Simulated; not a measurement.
# Molecular dynamics of a frame of liquid (Cs,Li)F from 1000 K, run at 300 K (112 atoms)

How do the atoms of a frame of liquid (Cs,Li)F from 1000 K, run at 300 K (112 atoms) move, and what local order do they keep?

Calculated with an electronic-structure code; Kohn-Sham DFT, RPBE, PAW (set soft_2), plane waves.

## (1) The starting structure

The cell holds 112 atoms: 22 Cs, 34 Li and 56 F. Cell: a = 13.346 Å, b = 13.346 Å, c = 13.346 Å, α = 90.0°, β = 90.0°, γ = 90.0°. 112 atoms (22 Cs, 34 Li, 56 F) placed at random at 2.94 g/cm³, melted at 1600 K for 10 ps at fixed volume with the Lennard-Jones and Coulomb ion parameters for SPC/E (Joung and Cheatham, J. Phys. Chem. B 112, 9020 (2008)), full charges. Snapshot at the end of a hold of 15 ps at 1000 K and zero pressure.

Before any run, some limits are plain. The network of bonds at the start is that of the classical potential that made the cell. The cell was made at 1000 K but the dynamics is set to 300 K: the trajectory isn't one at 1000 K. The ion parameters were fitted for water, not for melts, so the density of this cell may lie well off the real melt's. Sampling is at Γ alone, for a cell whose shortest periodic width is 13 Å. No spin–orbit coupling is included, so levels derived from the heavy atoms are approximate.

## (2) Single point at the start

A single point comes first, to see the forces before anything moves.

Input file input.yaml:

```yaml
crystal:
  lattice:
    - [13.34624, 0.0, 0.0]
    - [0.0, 13.34624, 0.0]
    - [0.0, 0.0, 13.34624]
  atoms:
    - { symbol: Cs, position: [0.50696, 0.09783, 0.27736] }
    - { symbol: Cs, position: [0.93906, 0.69585, 0.0541] }
    - { symbol: Cs, position: [0.68465, 0.53488, 0.18269] }
    - { symbol: Cs, position: [0.45034, 0.71833, 0.79793] }
    - { symbol: Cs, position: [0.28887, 0.14382, 0.81702] }
    - { symbol: Cs, position: [0.45367, 0.3486, 0.01946] }
    - { symbol: Cs, position: [0.97842, 0.87344, 0.54703] }
    - { symbol: Cs, position: [0.04103, 0.24821, 0.04672] }
    - { symbol: Cs, position: [0.78844, 0.31379, 0.98935] }
    - { symbol: Cs, position: [0.90584, 0.23138, 0.37532] }
    - { symbol: Cs, position: [0.24378, 0.70823, 0.57399] }
    - { symbol: Cs, position: [0.2357, 0.07334, 0.40665] }
    - { symbol: Cs, position: [0.82612, 0.03237, 0.71429] }
    - { symbol: Cs, position: [0.53743, 0.74309, 0.29453] }
    - { symbol: Cs, position: [0.05084, 0.1661, 0.65357] }
    - { symbol: Cs, position: [0.50647, 0.39564, 0.7343] }
    - { symbol: Cs, position: [0.73762, 0.53681, 0.8019] }
    - { symbol: Cs, position: [0.90052, 0.38959, 0.59332] }
    - { symbol: Cs, position: [0.4415, 0.66537, 0.03663] }
    - { symbol: Cs, position: [0.67373, 0.82234, 0.61407] }
    - { symbol: Cs, position: [0.24396, 0.39405, 0.60112] }
    - { symbol: Cs, position: [0.42616, 0.97421, 0.57439] }
    - { symbol: Li, position: [0.22505, 0.35891, 0.94564] }
    - { symbol: Li, position: [0.26537, 0.5935, 0.22062] }
    - { symbol: Li, position: [0.65796, 0.2639, 0.22829] }
    - { symbol: Li, position: [0.76155, 0.0898, 0.17782] }
    - { symbol: Li, position: [0.6732, 0.82235, 0.97061] }
    - { symbol: Li, position: [0.28539, 0.36116, 0.19669] }
    - { symbol: Li, position: [0.25053, 0.51854, 0.79446] }
    - { symbol: Li, position: [0.70374, 0.19808, 0.53382] }
    - { symbol: Li, position: [0.89191, 0.6674, 0.34368] }
    - { symbol: Li, position: [0.48224, 0.95591, 0.85578] }
    - { symbol: Li, position: [0.70164, 0.8669, 0.17362] }
    - { symbol: Li, position: [0.81333, 0.88272, 0.34763] }
    - { symbol: Li, position: [0.22009, 0.82552, 0.84602] }
    - { symbol: Li, position: [0.15579, 0.92674, 0.05813] }
    - { symbol: Li, position: [0.8036, 0.74979, 0.79725] }
    - { symbol: Li, position: [0.61114, 0.0751, 0.00476] }
    - { symbol: Li, position: [0.49727, 0.57879, 0.53636] }
    - { symbol: Li, position: [0.01533, 0.64095, 0.7533] }
    - { symbol: Li, position: [0.89005, 0.43623, 0.29731] }
    - { symbol: Li, position: [0.30051, 0.88949, 0.23712] }
    - { symbol: Li, position: [0.02761, 0.43452, 0.83603] }
    - { symbol: Li, position: [0.00541, 0.87408, 0.82624] }
    - { symbol: Li, position: [0.0594, 0.4937, 0.18012] }
    - { symbol: Li, position: [0.98296, 0.94982, 0.25989] }
    - { symbol: Li, position: [0.48818, 0.40195, 0.37205] }
    - { symbol: Li, position: [0.47814, 0.21822, 0.55712] }
    - { symbol: Li, position: [0.16139, 0.34765, 0.35088] }
    - { symbol: Li, position: [0.6614, 0.03106, 0.39698] }
    - { symbol: Li, position: [0.80584, 0.01597, 0.95902] }
    - { symbol: Li, position: [0.18898, 0.61254, 0.00472] }
    - { symbol: Li, position: [0.58705, 0.12823, 0.78171] }
    - { symbol: Li, position: [0.6697, 0.57404, 0.44421] }
    - { symbol: Li, position: [0.26013, 0.13512, 0.13305] }
    - { symbol: Li, position: [0.08982, 0.77958, 0.27382] }
    - { symbol: F, position: [0.7053, 0.15287, 0.33186] }
    - { symbol: F, position: [0.16573, 0.07209, 0.02299] }
    - { symbol: F, position: [0.60806, 0.46972, 0.95218] }
    - { symbol: F, position: [0.56538, 0.96324, 0.72995] }
    - { symbol: F, position: [0.71454, 0.10334, 0.88316] }
    - { symbol: F, position: [0.58409, 0.22546, 0.6644] }
    - { symbol: F, position: [0.54458, 0.37802, 0.22604] }
    - { symbol: F, position: [0.77267, 0.93107, 0.47938] }
    - { symbol: F, position: [0.56793, 0.12803, 0.4856] }
    - { symbol: F, position: [0.08412, 0.8396, 0.95237] }
    - { symbol: F, position: [0.64025, 0.16372, 0.11575] }
    - { symbol: F, position: [0.8521, 0.19679, 0.56466] }
    - { symbol: F, position: [0.75242, 0.70118, 0.39047] }
    - { symbol: F, position: [0.33363, 0.41116, 0.8581] }
    - { symbol: F, position: [0.44985, 0.35499, 0.52493] }
    - { symbol: F, position: [0.66896, 0.71087, 0.82935] }
    - { symbol: F, position: [0.49048, 0.10995, 0.90604] }
    - { symbol: F, position: [0.25849, 0.69405, 0.89175] }
    - { symbol: F, position: [0.90392, 0.65192, 0.85336] }
    - { symbol: F, position: [0.817, 0.97158, 0.24015] }
    - { symbol: F, position: [0.2435, 0.4607, 0.29885] }
    - { symbol: F, position: [0.01924, 0.37068, 0.25797] }
    [... 28 atom lines left out ...]
    - { symbol: F, position: [0.08446, 0.73124, 0.4173] }
    - { symbol: F, position: [0.13686, 0.91541, 0.22633] }
    - { symbol: F, position: [0.84297, 0.89119, 0.87054] }
    - { symbol: F, position: [0.15384, 0.2969, 0.79466] }
    - { symbol: F, position: [0.6227, 0.54535, 0.621] }
    - { symbol: F, position: [0.25781, 0.21596, 0.26118] }
kpoints:
  mp_grid: { grid: [1, 1, 1] }
hamiltonian:
  xc: rpbe
scf:
  occupations: { method: fixed }
output:
  forces: true
```

Command:

```bash
dft run input.yaml --threads 4 --pin off --max-ram 8192MiB --backend cpu --events-out ev --progress --plain --runs-dir out
```

Numbers of over 12 decimals in the logs are rounded to 6 here.

The program printed:

```text
Engine: dft, aarch64-unknown-linux-gnu
Pseudopotentials: kind: paw
Pseudopotential: Cs, paw, valence charge 9, recommended cutoff 420 eV (normal), Cs.paw
Pseudopotential: Li, paw, valence charge 3, recommended cutoff 420 eV (normal), Li.paw
Pseudopotential: F, paw, valence charge 7, recommended cutoff 420 eV (normal), F.paw
[... 5 lines on functional and potentials left out ...]
Crystal: 112 atoms, lattice volume = 2377.261 Å³
Basis set: ecut = 420 eV, 46585 PW (Γ), exchange–correlation on 180×180×180 points (8 copies of the dense FFT grid, shifted against one another)
Bands: 458, of which v1, the nominal top of the filled ones, is band 346 counted from 1 (345 counted from 0)
Symmetry: 1 space group operations
Space group: P1 (ITA 1), of the structure as read, at distance tolerance 1.3e-4 Å
k-points: 1
[... 9 lines on functional and potentials left out ...]
Initial density: superposition of atomic densities (neutral atoms: chi_scale 0, normalization atom), corrected by the library's trained network
Initial wavefunctions: pseudopotential atomic-orbital guess
Functional: x = rpbe, c = pbe(β = 0.066725)
SCF iter   1: F=—  HF=-177475.539604 eV  |F-HF|=—  |Δ(HF+E_count)|=         —  Δρ=4.24e-3  dr2=4.59e-1  ethr=1.77e-3  ⟨swp⟩=6.0  Hψ=1442  notcnv=0  defer=109
preconditioner: auto → Resta (q_TF=auto, 2.221 Å⁻¹)  ε∞=2.6  [insulator: Δε(μ)=4.554 eV  Ē_g=15.170 eV  n_scr=460 (ndim 8)  ℏωp=19.0 eV  f_vac=0.199  ε∞_Penn≈2.6]
SCF iter   2: F=—  HF=-177475.445774 eV  |F-HF|=—  |Δ(HF+E_count)|=   9.38e-2  Δρ=2.34e-3  dr2=5.88e-2  ethr=6.64e-5  ⟨swp⟩=2.0  Hψ=779  notcnv=0  defer=110
SCF iter   3: F=—  HF=-177475.437002 eV  |F-HF|=—  |Δ(HF+E_count)|=   8.77e-3  Δρ=8.12e-4  dr2=1.90e-2  ethr=8.50e-6  ⟨swp⟩=3.0  Hψ=656  notcnv=0  defer=106
automatic band count: iteration 3 solves 454 bands in place of 458: the levels show a gap, and the empty bands left out lie too high to hold charge; the band table lists the bands solved (type scf.n_extra_bands for more)
SCF iter   4: F=—  HF=-177475.436449 eV  |F-HF|=—  |Δ(HF+E_count)|=   5.52e-4  Δρ=4.21e-4  dr2=4.76e-3  ethr=2.75e-6  ⟨swp⟩=3.0  Hψ=615  notcnv=0  defer=106
SCF iter   5: F=—  HF=-177475.435937 eV  |F-HF|=—  |Δ(HF+E_count)|=   5.12e-4  Δρ=1.35e-4  dr2=4.86e-4  ethr=6.87e-7  ⟨swp⟩=2.0  Hψ=659  notcnv=0  defer=106
SCF iter   6: F=—  HF=-177475.435993 eV  |F-HF|=—  |Δ(HF+E_count)|=   5.51e-5  Δρ=2.36e-5  dr2=2.09e-5  ethr=7.02e-8  ⟨swp⟩=2.0  Hψ=623  notcnv=0  defer=106
SCF iter   7: F=—  HF=-177475.435143 eV  |F-HF|=—  |Δ(HF+E_count)|=   8.50e-4  Δρ=1.93e-5  dr2=5.88e-6  ethr=3.02e-9  ⟨swp⟩=2.0  Hψ=802  notcnv=0  defer=106
SCF iter   8: F=—  HF=-177475.435143 eV  |F-HF|=—  |Δ(HF+E_count)|=   1.61e-8  Δρ=4.55e-6  dr2=3.71e-7  ethr=8.50e-10  ⟨swp⟩=2.0  Hψ=663  notcnv=0  defer=106
SCF iter   9: F=-177475.435143 eV  HF=-177475.435143 eV  |F-HF|=5.73e-9  |Δ(HF+E_count)|=   5.09e-7  Δρ=1.28e-6  dr2=3.62e-8  ethr=1.45e-11  ⟨swp⟩=4.0  Hψ=1388  notcnv=0
SCF 1 converged in 9 iterations: F = -177475.435143 eV  dr2 = 3.62e-8
  greatest PAW one-centre occupation: 1.000 electrons in one spin orbital (limit 2), on the Li atom at site 51 (counted from 0), in its partial waves of l = 0
SCF converged after 9 iterations
Free energy (F): -177475.435143 eV
Harris-Foulkes:  -177475.435143 eV  (|F-HF|=5.73e-9)
Internal energy: -177475.435143 eV  (E = F + TS)
E sigma→0 (E₀):  -177475.435143 eV
Fermi energy:    0.747208 eV
--- Per-component energies (eV) ---
  E_band       = -6679.040032
  E_kinetic    = 15495.164799
  E_local      = -53835.513574  (includes V_loc(G=0)·N_el)
  E_nonlocal   = 3564.362151
  E_hartree    = 20848.991316
  E_xc         = -8781.690696
  E_vxc        = -9074.333411  (∫ρ·V_xc dr)
  E_paw        = -123698.029122  (= ΣΔE_a)
  E_vpaw       = -4526.815502  (= ΣTr[D̂ρ^β])
  E_aug_tail   = 0.116539  (compensation charges beyond the density's cutoff)
  E_ewald      = -31066.399875
  E_core_change = -2.436683  (= ΣΔE_core)
  E_smearing   = -0.000000  (= −TS)
  E_closure    = -0.000000  (closes the sum)
  Σ components = -177475.435143   (vs F -177475.435143, Δ=0.00e0)
--- Forces (eV/Å), atoms counted from 1 ---
  atom   1  Cs    -1.36322707     0.03922258    -0.74143148
  atom   2  Cs    -0.32591024     0.47959337    -0.22301226
  atom   3  Cs     0.17928460    -0.24898621    -0.21152545
  atom   4  Cs     0.46451142     0.13299915    -1.36756286
  atom   5  Cs     0.10414506    -0.53252253     0.25868280
  atom   6  Cs     0.84111926    -0.42389265     0.17493578
  atom   7  Cs     0.40561271    -0.33052921    -0.20849942
  atom   8  Cs    -0.04348035    -0.43235739     0.07663188
  atom   9  Cs    -0.80692627    -0.27279285     0.05122871
  atom  10  Cs     0.25050877    -0.63878286    -0.91063388
  atom  11  Cs    -0.10600908     0.18949004    -0.22156238
  atom  12  Cs    -0.84966048     0.14772295     0.06252970
  atom  13  Cs    -0.63710488     0.25689524     0.06568071
  atom  14  Cs    -0.63826299     0.22944406     0.53637062
[...]
atom 111  F     -0.44354265     0.23632442    -1.15196624
  atom 112  F      0.01128645     0.90166487    -0.20144981
  max |Σ_I F_I| component: 1.29e-4 eV/Å
```

It took 22 s on 4 threads of Arm Neoverse V2, shared host; peak memory 2.8 GiB; 86 s of CPU time.

Read from the output:

```yaml
free_energy: -177475.4351 eV
free_energy_per_atom: -1584.6021 eV/atom
scf_cycles: 9
r_m_s_force_component: 0.4568 eV/Å
longest_force: 1.591 eV/Å
fermi_energy: 0.7472 eV
```

The r.m.s. force component of 0.46 eV/Å sets the starting point.

Length of the force by element:

```
element  coordination  atoms  mean length of the force (eV/Å)  spread   least   most
     Cs           all     22                            0.797   0.349   0.265   1.55
      F           all     56                            0.779   0.351  0.0992   1.59
     Li           all     34                            0.574   0.201   0.162  0.963
```

(Continued in part 2 of 3.)

[Logs are printed without paths, hosts, clocks, repeated set-up lines and the standing remarks that a program may print on its own settings, such as how far it seeks lower states.]

[Hosts, paths, dates, database ids (printed as entryN), source tags and the programs' standing remarks are cut or masked in the printed files.]
